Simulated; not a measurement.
# Rb2MnF5: parallel and opposed starts

Does Rb2MnF5 prefer parallel or opposed moments?

Calculated with an electronic-structure code; LDA; plane-wave spin-polarised DFT, collinear, default PAW files, self-consistent single point.

Report form: the programs' logs are mostly left out.

In doubt: couplings from runs with rigid moments are approximate, which bears on exchange couplings and what follows from them.

## Step 1: Set-up

Symmetry: P4/mmm, No. 123, tetragonal system. The conventional cell has a = 5.985 Å, b = 5.985 Å, c = 4.164 Å, α = 90.00°, β = 90.00°, γ = 90.00°. Nearest to Rb lie 10 F at 2.98 to 2.99 Å. Mn has 6 F at 1.87 to 2.08 Å nearest. Nearest to F lie 2 Mn at 2.08 Å and 4 Rb at 2.99 Å. Nearest to F lie 1 Mn at 1.87 Å and 4 Rb at 2.98 Å. Farther neighbours and most contacts between anions are not listed.

As a file:

```cif
data_structure
_symmetry_space_group_name_H-M 'P4/mmm'
_symmetry_Int_Tables_number 123
_cell_length_a 5.9855
_cell_length_b 5.9855
_cell_length_c 4.1637
_cell_angle_alpha 90.000
_cell_angle_beta 90.000
_cell_angle_gamma 90.000
_cell_volume 149.17
loop_
_atom_site_label
_atom_site_type_symbol
_atom_site_symmetry_multiplicity
_atom_site_Wyckoff_symbol
_atom_site_fract_x
_atom_site_fract_y
_atom_site_fract_z
_atom_site_occupancy
Rb1 Rb 2 e 0.00000 0.50000 0.50000 1
Mn1 Mn 1 a 0.00000 0.00000 0.00000 1
F1 F 1 b 0.00000 0.00000 0.50000 1
F2 F 4 j 0.77948 0.77948 0.00000 1
```

## Step 2: Run 1 (ferro +)

The density is converged from the given moments; the state reached depends on that start.

All moments start parallel, the simplest order.

File input.yaml:

```yaml
crystal:
  lattice:
    - [5.98546436, 0.0, 0.0]
    - [0.0, 5.98546436, 0.0]
    - [0.0, 0.0, 4.16371982]
  atoms:
    - { symbol: Rb, position: [0.0, 0.5, 0.5] }
    - { symbol: Rb, position: [0.5, 0.0, 0.5] }
    - { symbol: Mn, position: [0.0, 0.0, 0.0], spin: 4.5 }
    - { symbol: F, position: [0.0, 0.0, 0.5] }
    - { symbol: F, position: [0.77948169, 0.77948169, 0.0] }
    - { symbol: F, position: [0.22051831, 0.77948169, 0.0] }
    - { symbol: F, position: [0.22051831, 0.22051831, 0.0] }
    - { symbol: F, position: [0.77948169, 0.22051831, 0.0] }
magnetization:
  spin_polarized: true
kpoints:
  mp_grid: { grid: [6, 6, 8] }
hamiltonian:
  xc: lda
scf:
  occupations: { method: fermi_dirac, width: 0.02 }
  lower_state_search: "off"
checkpoint:
  write: ground.run
  compress: false
  write_wavefunctions: false
  write_every: 100000
output:
  write_density: true
  write_potential: true
  elf: true
  volumetric_format: npy
```

Started as:

```sh
$ dft run input.yaml --threads 4 --pin off --max-ram 8192MiB --backend cpu --events-out ev --progress --plain --runs-dir out
```

Run time: 26 s. Hardware: 4 threads of Intel Xeon Platinum 8488C (Sapphire Rapids), shared host; peak memory 0.87 GiB.

Site moment by atom:

```csv
atom,site moment (μB)
Rb1,0.00
Rb2,0.00
Mn3,3.15
F4,0.12
F5,0.03
F6,0.03
F7,0.03
F8,0.03
```

The run ends ferromagnetic, with moments up to 3.15 μB.

Spin density in the ac plane at fractional y = 0.000, with atoms of Rb and Mn and F within 0.2 Å of it.

Values in e/Å³, 6 rows by 16 columns, each cell a mean:
```
3.0 1.2 0.2 0.0 0.0 0.0 0.0 0.0 0.0 0.0 0.0 0.0 0.0 0.1 0.5 2.1
0.1 0.1 0.0 0.0 0.0 0.0 0.0 0.0 0.0 0.0 0.0 0.0 0.0 0.0 0.0 0.1
0.2 0.1 0.0 0.0 0.0 0.0 0.0 0.0 0.0 0.0 0.0 0.0 0.0 0.0 0.0 0.1
0.2 0.0 0.0 0.0 0.0 0.0 0.0 0.0 0.0 0.0 0.0 0.0 0.0 0.0 0.0 0.1
0.3 0.2 0.1 0.0 0.0 0.0 0.0 0.0 0.0 0.0 0.0 0.0 0.0 0.0 0.1 0.2
4.8 1.8 0.3 0.0 0.0 0.0 0.0 0.0 0.0 0.0 0.0 0.0 0.0 0.1 0.7 3.2
```
Columns run along a (6.0 Å), rows up along c (4.2 Å). Atoms in or near the plane, at fractional coordinates: Rb at (0.50, 0.50), Mn at (0.00, 0.00), F at (0.00, 0.50).

Valence density in the ac plane at fractional y = 0.000, with atoms of Rb and Mn and F within 0.2 Å of it. It is the smooth field of the valence electrons, not physical close to the nuclei.

Values in e/Å³, 6 rows by 16 columns, each cell a mean:
```
10  4  1  0  0  0  0  0  0  0  0  0  0  0  1  7
 1  0  0  0  0  0  0  1  1  1  0  0  0  0  0  1
 8  3  1  0  0  0  1  2  2  2  1  0  0  0  1  6
 5  2  0  0  0  0  1  2  2  2  1  0  0  0  1  4
 1  1  0  0  0  0  0  0  0  0  0  0  0  0  0  1
17  6  1  0  0  0  0  0  0  0  0  0  0  0  2 12
```
Columns run along a (6.0 Å), rows up along c (4.2 Å). Atoms in or near the plane, at fractional coordinates: Rb at (0.50, 0.50), Mn at (0.00, 0.00), F at (0.00, 0.50).

ELF in the ac plane at fractional y = 0.000, with atoms of Rb and Mn and F within 0.2 Å of it. It is the smooth field of the valence electrons, not physical close to the nuclei.

Values, 6 rows by 16 columns, each cell a mean:
```
0.65 0.47 0.17 0.06 0.04 0.02 0.03 0.10 0.13 0.06 0.02 0.03 0.05 0.09 0.31 0.58
0.36 0.29 0.14 0.04 0.03 0.22 0.58 0.77 0.79 0.70 0.42 0.10 0.03 0.07 0.21 0.33
0.64 0.78 0.60 0.13 0.15 0.70 0.85 0.53 0.34 0.73 0.84 0.44 0.06 0.33 0.74 0.74
0.70 0.73 0.49 0.10 0.12 0.62 0.85 0.69 0.57 0.80 0.81 0.36 0.05 0.26 0.64 0.74
0.27 0.19 0.09 0.04 0.03 0.10 0.36 0.59 0.64 0.50 0.22 0.04 0.03 0.06 0.14 0.24
0.79 0.60 0.22 0.07 0.04 0.03 0.02 0.02 0.03 0.02 0.02 0.03 0.05 0.10 0.39 0.72
```
Columns run along a (6.0 Å), rows up along c (4.2 Å). Atoms in or near the plane, at fractional coordinates: Rb at (0.50, 0.50), Mn at (0.00, 0.00), F at (0.00, 0.50).

## Step 3: Start 2: antiferro q=(0,1/2,1/2) +−

Wavevectors q are in fractions of the reciprocal vectors of the first cell as typed.

Now an order with opposed moments, at the same cutoff and smearing.

This order needs a doubled cell of 16 atoms.

File input.yaml:

```yaml
crystal:
  lattice:
    - [5.98546436, 0.0, 0.0]
    - [0.0, 11.97092872, 0.0]
    - [0.0, 5.98546436, 4.16371982]
  atoms:
    - { symbol: Rb, position: [0.0, 0.0, 0.5] }
    - { symbol: Rb, position: [0.0, 0.5, 0.5] }
    - { symbol: Rb, position: [0.5, 0.75, 0.5] }
    - { symbol: Rb, position: [0.5, 0.25, 0.5] }
    - { symbol: Mn, position: [0.0, 0.0, 0.0], spin: 4.5 }
    - { symbol: Mn, position: [0.0, 0.5, 0.0], spin: -4.5 }
    - { symbol: F, position: [0.0, 0.75, 0.5] }
    - { symbol: F, position: [0.0, 0.25, 0.5] }
    - { symbol: F, position: [0.77948169, 0.389740845, 0.0] }
    - { symbol: F, position: [0.77948169, 0.889740845, 0.0] }
    - { symbol: F, position: [0.22051831, 0.389740845, 0.0] }
    - { symbol: F, position: [0.22051831, 0.889740845, 0.0] }
    - { symbol: F, position: [0.22051831, 0.110259155, 0.0] }
    - { symbol: F, position: [0.22051831, 0.610259155, 0.0] }
    - { symbol: F, position: [0.77948169, 0.110259155, 0.0] }
    - { symbol: F, position: [0.77948169, 0.610259155, 0.0] }
magnetization:
  spin_polarized: true
kpoints:
  mp_grid: { grid: [5, 7, 7] }
hamiltonian:
  xc: lda
scf:
  occupations: { method: fermi_dirac, width: 0.02 }
  lower_state_search: "off"
checkpoint:
  write: ground.run
  compress: false
  write_wavefunctions: false
  write_every: 100000
```

Run time: 51 s. Hardware: 4 threads; peak memory 2.1 GiB; 3.3 min of CPU time.

Site moment by atom:

```csv
atom,site moment (μB)
Rb1,0.00
Rb2,0.00
Rb3,0.00
Rb4,0.00
Mn5,3.10
Mn6,-3.10
F7,0.00
F8,0.00
F9,-0.03
F10,0.03
F11,-0.03
F12,0.03
F13,0.03
F14,-0.03
F15,0.03
F16,-0.03
```

The run ends antiferromagnetic, with moments up to 3.10 μB, 11.5 meV an atom below the first run in free energy.

## Step 4: Run 3 (antiferro q=(0,1/2,0) +−)

A self-consistent run from these starting moments shows which magnetic state they lead to.

The cell is doubled to 16 atoms to hold this order.

This run holds the same structure in another cell (c 7.291 → 4.164 Å, α 34.8 → 90.0°).

Changes to input.yaml since step 3:

```diff
@@ -4,12 +4,12 @@
     - [0.0, 11.97092872, 0.0]
-    - [0.0, 5.98546436, 4.16371982]
+    - [0.0, 0.0, 4.16371982]
   atoms:
-    - { symbol: Rb, position: [0.0, 0.0, 0.5] }
-    - { symbol: Rb, position: [0.0, 0.5, 0.5] }
-    - { symbol: Rb, position: [0.5, 0.75, 0.5] }
-    - { symbol: Rb, position: [0.5, 0.25, 0.5] }
+    - { symbol: Rb, position: [0.0, 0.25, 0.5] }
+    - { symbol: Rb, position: [0.0, 0.75, 0.5] }
+    - { symbol: Rb, position: [0.5, 0.0, 0.5] }
+    - { symbol: Rb, position: [0.5, 0.5, 0.5] }
     - { symbol: Mn, position: [0.0, 0.0, 0.0], spin: 4.5 }
     - { symbol: Mn, position: [0.0, 0.5, 0.0], spin: -4.5 }
-    - { symbol: F, position: [0.0, 0.75, 0.5] }
-    - { symbol: F, position: [0.0, 0.25, 0.5] }
+    - { symbol: F, position: [0.0, 0.0, 0.5] }
+    - { symbol: F, position: [0.0, 0.5, 0.5] }
     - { symbol: F, position: [0.77948169, 0.389740845, 0.0] }
@@ -25,3 +25,3 @@
 kpoints:
-  mp_grid: { grid: [5, 7, 7] }
+  mp_grid: { grid: [6, 3, 8] }
 hamiltonian:
```

It took 52 s on 4 threads; peak memory 1.9 GiB.

Site moment by atom:

```csv
atom,site moment (μB)
Rb1,0.00
Rb2,0.00
Rb3,0.00
Rb4,0.00
Mn5,3.15
Mn6,-3.15
F7,0.12
F8,-0.12
F9,-0.03
F10,0.03
F11,-0.03
F12,0.03
F13,0.03
F14,-0.03
F15,0.03
F16,-0.03
```

The run ends antiferromagnetic, with moments up to 3.15 μB, 0.172 meV an atom above the first run in free energy.

## Step 5: Order 4, typed as antiferro q=(1/2,1/2,1/2) +−

The cell is doubled to 16 atoms to hold this order.

This run holds the same structure in another cell (a 5.985 → 11.971 Å, b 11.971 → 8.465 Å, c 4.164 → 7.291 Å, α 90.0 → 54.5°, β 90.0 → 34.8°, γ 90.0 → 45.0°).

File input.yaml:

```yaml
crystal:
  lattice:
    - [11.97092872, 0.0, 0.0]
    - [5.98546436, 5.98546436, 0.0]
    - [5.98546436, 0.0, 4.16371982]
  atoms:
    - { symbol: Rb, position: [0.5, 0.5, 0.5] }
    - { symbol: Rb, position: [0.0, 0.5, 0.5] }
    - { symbol: Rb, position: [0.0, 0.0, 0.5] }
    - { symbol: Rb, position: [0.5, 0.0, 0.5] }
    - { symbol: Mn, position: [0.0, 0.0, 0.0], spin: 4.5 }
    - { symbol: Mn, position: [0.5, 0.0, 0.0], spin: -4.5 }
    - { symbol: F, position: [0.75, 0.0, 0.5] }
    - { symbol: F, position: [0.25, 0.0, 0.5] }
    - { symbol: F, position: [0.0, 0.77948169, 0.0] }
    - { symbol: F, position: [0.5, 0.77948169, 0.0] }
    - { symbol: F, position: [0.72051831, 0.77948169, 0.0] }
    - { symbol: F, position: [0.22051831, 0.77948169, 0.0] }
    - { symbol: F, position: [0.0, 0.22051831, 0.0] }
    - { symbol: F, position: [0.5, 0.22051831, 0.0] }
    - { symbol: F, position: [0.27948169, 0.22051831, 0.0] }
    - { symbol: F, position: [0.77948169, 0.22051831, 0.0] }
magnetization:
  spin_polarized: true
kpoints:
  mp_grid: { grid: [5, 5, 10] }
hamiltonian:
  xc: lda
scf:
  occupations: { method: fermi_dirac, width: 0.02 }
  lower_state_search: "off"
checkpoint:
  write: ground.run
  compress: false
  write_wavefunctions: false
  write_every: 100000
```

Wall time 49 s (4 threads); peak memory 1.8 GiB.

The run ends antiferromagnetic, with moments up to 3.10 μB, 11.5 meV an atom below the first run in free energy.

## Step 6: Order 5, typed as antiferro q=(0,0,1/2) +−

The cell is doubled to 16 atoms to hold this order.

This run holds the same structure in another cell (a 11.971 → 5.985 Å, b 8.465 → 5.985 Å, c 7.291 → 8.327 Å, α 54.5 → 90.0°, β 34.8 → 90.0°, γ 45.0 → 90.0°).

File input.yaml:

```yaml
crystal:
  lattice:
    - [5.98546436, 0.0, 0.0]
    - [0.0, 5.98546436, 0.0]
    - [0.0, 0.0, 8.32743964]
  atoms:
    - { symbol: Rb, position: [0.0, 0.5, 0.25] }
    - { symbol: Rb, position: [0.0, 0.5, 0.75] }
    - { symbol: Rb, position: [0.5, 0.0, 0.25] }
    - { symbol: Rb, position: [0.5, 0.0, 0.75] }
    - { symbol: Mn, position: [0.0, 0.0, 0.0], spin: 4.5 }
    - { symbol: Mn, position: [0.0, 0.0, 0.5], spin: -4.5 }
    - { symbol: F, position: [0.0, 0.0, 0.25] }
    - { symbol: F, position: [0.0, 0.0, 0.75] }
    - { symbol: F, position: [0.77948169, 0.77948169, 0.0] }
    - { symbol: F, position: [0.77948169, 0.77948169, 0.5] }
    - { symbol: F, position: [0.22051831, 0.77948169, 0.0] }
    - { symbol: F, position: [0.22051831, 0.77948169, 0.5] }
    - { symbol: F, position: [0.22051831, 0.22051831, 0.0] }
    - { symbol: F, position: [0.22051831, 0.22051831, 0.5] }
    - { symbol: F, position: [0.77948169, 0.22051831, 0.0] }
    - { symbol: F, position: [0.77948169, 0.22051831, 0.5] }
magnetization:
  spin_polarized: true
kpoints:
  mp_grid: { grid: [6, 6, 4] }
hamiltonian:
  xc: lda
scf:
  occupations: { method: fermi_dirac, width: 0.02 }
  lower_state_search: "off"
checkpoint:
  write: ground.run
  compress: false
  write_wavefunctions: false
  write_every: 100000
```

It took 17 s on 4 threads; peak memory 1.6 GiB.

The run ends antiferromagnetic, with moments up to 3.10 μB, 11.5 meV an atom below the first run in free energy.

## Step 7: The states side by side

Lowest of the starts tried; no proof of the ground state. Ranking, by row:

```csv
typed order,final state,order kept,energy over the lowest (meV an atom),energy (meV a magnetic atom),largest moment (μB),net moment (μB a cell),atoms
"antiferro q=(1/2,1/2,1/2) +-",antiferromagnetic,yes,0,0,3.096,0,16
"antiferro q=(0,1/2,1/2) +-",antiferromagnetic,yes,0.026,0.208,3.096,0,16
"antiferro q=(0,0,1/2) +-",antiferromagnetic,yes,0.052,0.417,3.096,0,16
ferro +,ferromagnetic,yes,11.54,92.36,3.152,4,8
"antiferro q=(0,1/2,0) +-",antiferromagnetic,yes,11.72,93.73,3.152,0,16
```

## Step 8: Against a Heisenberg model

Couplings from a run on the lowest state (rigid moments), the nearest shells, then any above a tenth of the largest J:

```csv
pair,distance (Å),mean J (meV),range within the shell (meV)
Mn–Mn,4.16,-20.3,0
Mn–Mn,5.99,-0.0531,0
Mn–Mn,7.29,6.2e-4,0
Mn–Mn,8.33,1.02,0
Mn–Mn,8.46,8.1e-4,0
Mn–Mn,9.43,-7.0e-5,0
Mn–Mn,10.26,-3.9e-4,0
```

With E = −Σ J e·e over ordered pairs, summed pair by pair out to 11.87 Å, the orders cost (meV a magnetic atom):

```csv
typed order,self-consistent,from the couplings
"antiferro q=(1/2,1/2,1/2) +-",0.0,0.0
"antiferro q=(0,1/2,1/2) +-",0.2,0.2
"antiferro q=(0,0,1/2) +-",0.4,0.4
ferro +,92.4,81.7
"antiferro q=(0,1/2,0) +-",93.7,81.5
```

## Step 9: Results

```yaml
lowest_state_found: antiferromagnetic (typed antiferro q=(1/2,1/2,1/2) +−)
largest_site_moment_in_that_state: 3.10 μB
net_moment_a_cell_in_that_state: 0 μB
next_state: antiferromagnetic, 0.208 meV a magnetic atom higher
```

Of the runs that finished, the antiferromagnetic state from the start «antiferro q=(1/2,1/2,1/2) +−» lies lowest, with moments up to 3.10 μB, 0.21 meV a magnetic atom below the next, another antiferromagnetic state. The two lowest states lie so close that the mesh, the functional or spin–orbit coupling could swap them. The moments on Mn change by no more than 2 % between the orders, so they keep their size. The couplings rank the orders otherwise than the self-consistent runs; why was not tested.

To bear in mind: The k meshes of the cells are not all equivalent, which blurs small differences. Only free energies at a smearing of 0.02 eV are compared; with states at the Fermi level the differences shift at zero width. Only 5 distinct collinear end states were compared; further patterns, canted and longer-period orders are not in the ranking. The cell is a computed entry of a database, at its computed volume; whether it is the phase that this substance takes at low temperature was not checked, so the results belong to this structure alone. The program's own search for lower states was off in the run that this rests on.

[Logs and program files are shortened in this print: banners, set-up blocks, solver, clock and traceback lines can be left out without a mark of their own.]

[Logs are printed without paths, hosts, clocks, repeated set-up lines and the standing remarks that a program may print on its own settings, such as how far it seeks lower states.]

[Hosts, paths, dates, database ids (printed as entryN), source tags and the programs' standing remarks are cut or masked in the printed files.]

[Where a cell is said to come from a database of computed structures, the database is the Materials Project.]
